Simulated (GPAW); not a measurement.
# Cost against accuracy in the optics of AlP

Settings are changed, step by step, from a base run on AlP. The cell comes from an older database entry, whose edges can differ from later determinations, mostly by under a per cent.

Program: GPAW 26.7.0. Level of theory: DFT, PBE, plane-wave PAW (GPAW data sets), scalar-relativistic, RPA, optical limit. Results are calculated unless marked as measured.

Report form: the programs' logs are mostly left out.

The database entry behind the starting cell differs from later determinations by our own check (0.1 to 0.3 % short, probably kX units), so it need not match the best structure at ambient conditions.

**1. Starting point**

It takes space group F-43m (No. 216, cubic). Conventional cell: a = 5.451 Å, b = 5.451 Å, c = 5.451 Å, α = 90.00°, β = 90.00°, γ = 90.00°. P has 4 Al at 2.36 Å nearest. Al has 4 P at 2.36 Å nearest. Farther neighbours are not listed.

Structure file:

```xyz
2
Lattice="0.0000 2.7255 2.7255 2.7255 0.0000 2.7255 2.7255 2.7255 0.0000" Properties=species:S:1:pos:R:3 pbc="T T T"
P     4.0882    4.0882    4.0882
Al    0.0000    0.0000    0.0000
```

**2. Bands for the response**

At the fixed density, many empty bands are solved on the mesh of the response, since the spectrum sums over them.

This step: DFT, PBE, plane-wave PAW (GPAW data sets), scalar-relativistic, bands at fixed density (GPAW 26.7.0).

The input, nscf.py:

```python
from ase.dft.bandgap import bandgap
from gpaw import GPAW, FermiDirac

calc = GPAW('gs.gpw').fixed_density(kpts={'size': (13, 13, 13), 'gamma': True}, nbands=34, convergence={'bands': 28},
                                    occupations=FermiDirac(0.001), txt='nscf.txt')
print('gap (eV)', bandgap(calc, output=None)[0])
print('direct gap (eV)', bandgap(calc, direct=True, output=None)[0])
print('top band over the Fermi level (eV)', min(calc.get_eigenvalues(kpt=k)[27] for k in range(len(calc.get_ibz_k_points()))) - calc.get_fermi_level())
calc.write('full.gpw', mode='all')
```

Launch:

```
> OMP_NUM_THREADS=1 python nscf.py
```

It took 68 s on 1 thread of Arm Neoverse V1, shared host; peak memory 0.21 GiB.

Read-outs, printed or worked out from the files:

| Quantity | Value |
| --- | --- |
| gap on the k-mesh | 1.605 eV |
| direct gap on the mesh | 3.343 eV |

**3. Dielectric function, RPA**

Local fields let the induced charge screen the field inside the cell, which as a rule lowers ε, most along directions where the density is uneven.

This step: DFT, PBE, plane-wave PAW (GPAW data sets), scalar-relativistic, RPA, optical limit (GPAW 26.7.0).

The input, df.py:

```python
from gpaw.response.df import DielectricFunction

df = DielectricFunction('full.gpw', frequencies={'type': 'nonlinear', 'domega0': 0.03, 'omega2': 8},
                        ecut=70,
                        eta=0.12,
                        nbands=28,
                        txt='df.txt')
for direction in ['x']:
    df.get_dielectric_function(xc='RPA', direction=direction, filename=f'df_{direction}.csv')
```

Launch:

```
> OMP_NUM_THREADS=1 python df.py
```

Run time: 7.7 s. Hardware: 1 thread; peak memory 0.27 GiB.

Numbers from this step:

| Item | Value |
| --- | --- |
| electronic dielectric constant ε∞, mean over x, y and z (by symmetry where fewer were run) | 7.463 |
| main peak of Im epsilon, first axis | 4.628 eV |

Values under the direct gap are tails of Lorentzian lines. Im ε, E ∥ x against photon energy; read off at these points:

```tsv
photon energy (eV)	Im ε, E ∥ x
0.00	0
0.50	0.0317
1.00	0.0681
1.50	0.116
2.00	0.190
2.50	0.326
3.00	0.668
3.50	2.77
4.00	12.2
4.50	21.2
4.61	23.5
5.00	15.1
5.50	12.1
6.00	7.74
6.50	6.90
7.00	5.07
7.50	4.52
8.00	2.85
8.50	3.06
9.00	2.56
9.50	1.96
10.00	1.69
10.50	1.37
11.00	1.45
11.50	0.771
12.00	0.821
12.50	0.603
13.00	0.687
13.50	0.429
```

The Im ε, E ∥ x has its highest peak at 4.61 eV. 

**4. ALDA kernel with scissors of 2 eV**

ALDA on top of RPA lets exchange and correlation respond too.

This step: DFT, PBE, plane-wave PAW (GPAW data sets), scalar-relativistic, linear-response TDDFT with the ALDA kernel, optical limit (GPAW 26.7.0).

Changes to df.py since step 3:

```diff
@@ -6,4 +6,5 @@
                         nbands=28,
+                        eshift=2,
                         txt='df.txt')
 for direction in ['x']:
-    df.get_dielectric_function(xc='RPA', direction=direction, filename=f'df_{direction}.csv')
+    df.get_dielectric_function(xc='ALDA', direction=direction, filename=f'df_{direction}.csv')
```

Launch:

```
> OMP_NUM_THREADS=1 python df.py
```

The job ended after 9 s (1 thread; peak memory 0.47 GiB).

This step gave:

* electronic dielectric constant ε∞, mean over x, y and z (by symmetry where fewer were run): 6.030
* main peak of Im epsilon, first axis: 6.596 eV

The runs together. Table of Im ε by photon energy; read off at these points:

```tsv
photon energy (eV)	base run	ALDA kernel with scissors of 2 eV
0.00	0	0
0.50	0.0317	0.0121
1.00	0.0681	0.0250
1.50	0.116	0.0397
2.00	0.190	0.0576
2.50	0.326	0.0807
3.00	0.668	0.113
3.50	2.77	0.161
4.00	12.2	0.240
4.50	21.2	0.392
4.61	23.5	0.446
5.00	15.1	0.790
5.50	12.1	3.33
6.00	7.74	14.8
6.50	6.90	24.5
6.60	6.79	26.0
7.00	5.07	15.6
7.50	4.52	12.5
8.00	2.85	7.89
8.50	3.06	7.10
9.00	2.56	5.06
9.50	1.96	4.41
10.00	1.69	2.88
10.50	1.37	3.10
11.00	1.45	2.60
11.50	0.771	1.90
12.00	0.821	1.66
12.50	0.603	1.31
13.00	0.687	1.38
13.50	0.429	0.727
```

ε∞ goes from 7.46 to 6.03 and the main peak goes from 4.63 to 6.60 eV, at about the same cost with the bands' step included (this step alone took 9 s, against 7.7 s). Kernel and scissors change together here, so their effects are mixed.

**5. What came out**

| Item | Value |
| --- | --- |
| electronic dielectric constant ε∞, mean over x, y and z (by symmetry where fewer were run) (RPA) | 7.46 |
| main peak of Im epsilon, first axis | 4.63 eV |

ε∞ moves in “ALDA kernel with scissors of 2 eV” (-19 %). On the mesh the gap is 1.61 eV and the least direct gap 3.34 eV, so on this mesh the band edges lie at different points. In the base spectrum excitons and phonon-assisted transitions are missing; PBE gaps are as a rule too small, which pulls the onset down and ε∞ up. The sum runs over mesh points, so small or evenly spaced maxima can still be ripples of the mesh.

[Machine, clock and banner lines and Python warnings are left out of the logs.]

[Logs are printed without paths, hosts, clocks, repeated set-up lines and the standing remarks that a program may print on its own settings, such as how far it seeks lower states.]

[Hosts, paths, dates, database ids (printed as entryN), source tags and the programs' standing remarks are cut or masked in the printed files.]
